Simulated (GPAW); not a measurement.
Consider VPbO3 (Pm-3m).

```cif
data_structure
_symmetry_space_group_name_H-M 'P 1'
_symmetry_Int_Tables_number 1
_cell_length_a 3.9326
_cell_length_b 3.9326
_cell_length_c 3.9326
_cell_angle_alpha 90.000
_cell_angle_beta 90.000
_cell_angle_gamma 90.000
_cell_volume 60.82
loop_
_atom_site_label
_atom_site_type_symbol
_atom_site_fract_x
_atom_site_fract_y
_atom_site_fract_z
_atom_site_occupancy
Pb1 Pb 0.00000 0.00000 0.00000 1
V2 V 0.50000 0.50000 0.50000 1
O3 O 0.50000 0.00000 0.50000 1
O4 O 0.50000 0.50000 0.00000 1
O5 O 0.00000 0.50000 0.50000 1
```

Absorber: atom 2, with 6 O at 1.97 Å (octahedral, site symmetry m-3m). Method: GPAW, LDA + U (V 3.3 eV), excited-electron core hole (neutral cell), 20-atom cell with 6.8 Å between holes, 5×5×5 k points, dipole transitions, Gaussian full width 1.01 eV up to 4 eV, rising linearly to 3.5 eV at 25 eV, without spin-orbit coupling.

Q: Predict the near-edge structure at the V K edge.

Main maxima up to 30 eV above the zero (height): 4.0 eV (0.40), 14.0 eV (2.74), 20.6 eV (3.38) and 28.2 eV (2.71). A K edge sees empty p states. The first eV above the zero hold little dipole weight, as the lowest empty bands are of d character; the main edge, of 4p character, rises through 0.6 near 11 eV above the zero. 

The V K spectrum (energy from the lowest empty level; intensity scaled to a mean of 1 over the first 20 eV):

| E (eV) | intensity |
| --- | --- |
| -2.0 | 0.00 |
| -1.5 | 0.00 |
| -1.0 | 0.00 |
| -0.5 | 0.00 |
| 0.0 | 0.01 |
| 0.5 | 0.01 |
| 1.0 | 0.02 |
| 1.5 | 0.06 |
| 2.0 | 0.12 |
| 2.5 | 0.18 |
| 3.0 | 0.26 |
| 3.5 | 0.36 |
| 4.0 | 0.40 |
| 4.5 | 0.35 |
| 5.0 | 0.24 |
| 5.5 | 0.14 |
| 6.0 | 0.08 |
| 6.5 | 0.03 |
| 7.0 | 0.01 |
| 7.5 | 0.00 |
| 8.0 | 0.00 |
| 8.5 | 0.00 |
| 9.0 | 0.01 |
| 9.5 | 0.03 |
| 10.0 | 0.12 |
| 10.5 | 0.30 |
| 11.0 | 0.61 |
| 11.5 | 1.03 |
| 12.0 | 1.52 |
| 12.5 | 1.99 |
| 13.0 | 2.39 |
| 13.5 | 2.65 |
| 14.0 | 2.74 |
| 14.5 | 2.61 |
| 15.0 | 2.25 |
| 15.5 | 1.79 |
| 16.0 | 1.42 |
| 16.5 | 1.29 |
| 17.0 | 1.41 |
| 17.5 | 1.71 |
| 18.0 | 2.09 |
| 18.5 | 2.46 |
| 19.0 | 2.78 |
| 19.5 | 3.06 |
| 20.0 | 3.27 |
| 20.5 | 3.37 |
| 21.0 | 3.33 |
| 21.5 | 3.13 |
| 22.0 | 2.80 |
| 22.5 | 2.41 |
| 23.0 | 2.04 |
| 23.5 | 1.75 |
| 24.0 | 1.57 |
| 24.5 | 1.51 |
| 25.0 | 1.58 |
| 25.5 | 1.73 |
| 26.0 | 1.96 |
| 26.5 | 2.21 |
| 27.0 | 2.44 |
| 27.5 | 2.61 |
| 28.0 | 2.70 |
| 28.5 | 2.68 |
| 29.0 | 2.58 |
| 29.5 | 2.41 |
| 30.0 | 2.21 |
| 30.5 | 2.02 |
| 31.0 | 1.86 |
| 31.5 | 1.74 |
| 32.0 | 1.67 |

The hole lies in one spin channel, while the script sums the empty states of both and takes the lower zero; where the two channels are split, this blurs and shifts the curve. The unit cell's mesh shows no gap over 0.35 eV. That is right for a metallic compound; for a small-gap or correlated insulator it would be the fault of the functional or of the assumed magnetic order, and the hole would be screened too well. Quadrupole 1s→3d transitions, which feed the pre-edge, are not in the dipole spectrum. The spins start ferromagnetically in a simple order, which needn't be the measured one; gap and edge can depend on it. Lifetime broadening is put in by hand, and intensities beyond about 20 eV depend on it and on the partial waves. The structure is a computed Materials Project entry and may be a hypothetical form.

Wall times of the underlying runs (GPAW, LDA+U, spin-polarised, VPbO3, cutoff 500 eV), all on 4 MPI ranks of Arm Neoverse N1, shared host:

| run | atoms | k-mesh | spectrum's k-mesh | empty bands | core hole | wall time |
| --- | --- | --- | --- | --- | --- | --- |
| SCF | 5 | 6×6×6 | – | – | – | 31 s |
| core-level spectrum | 20 | 5×5×5 | 5×5×5 | 167 | XCH | 39 min |

[Banner, clock and machine lines of the logs are left out without a mark of their own.]

[Logs are printed without paths, hosts, clocks, repeated set-up lines and the standing remarks that a program may print on its own settings, such as how far it seeks lower states.]

[Hosts, paths, dates, database ids (printed as entryN), source tags and the programs' standing remarks are cut or masked in the printed files.]

[Lists of maxima count a maximum above −3 eV only where it reaches 4 % of the highest in the window and stands out from its surroundings by 2 % of it (1.5 % where it reaches 55 %); shoulders and weaker maxima are passed over, and of the rest the first, up to two pre-edge ones and the few strongest are named.]
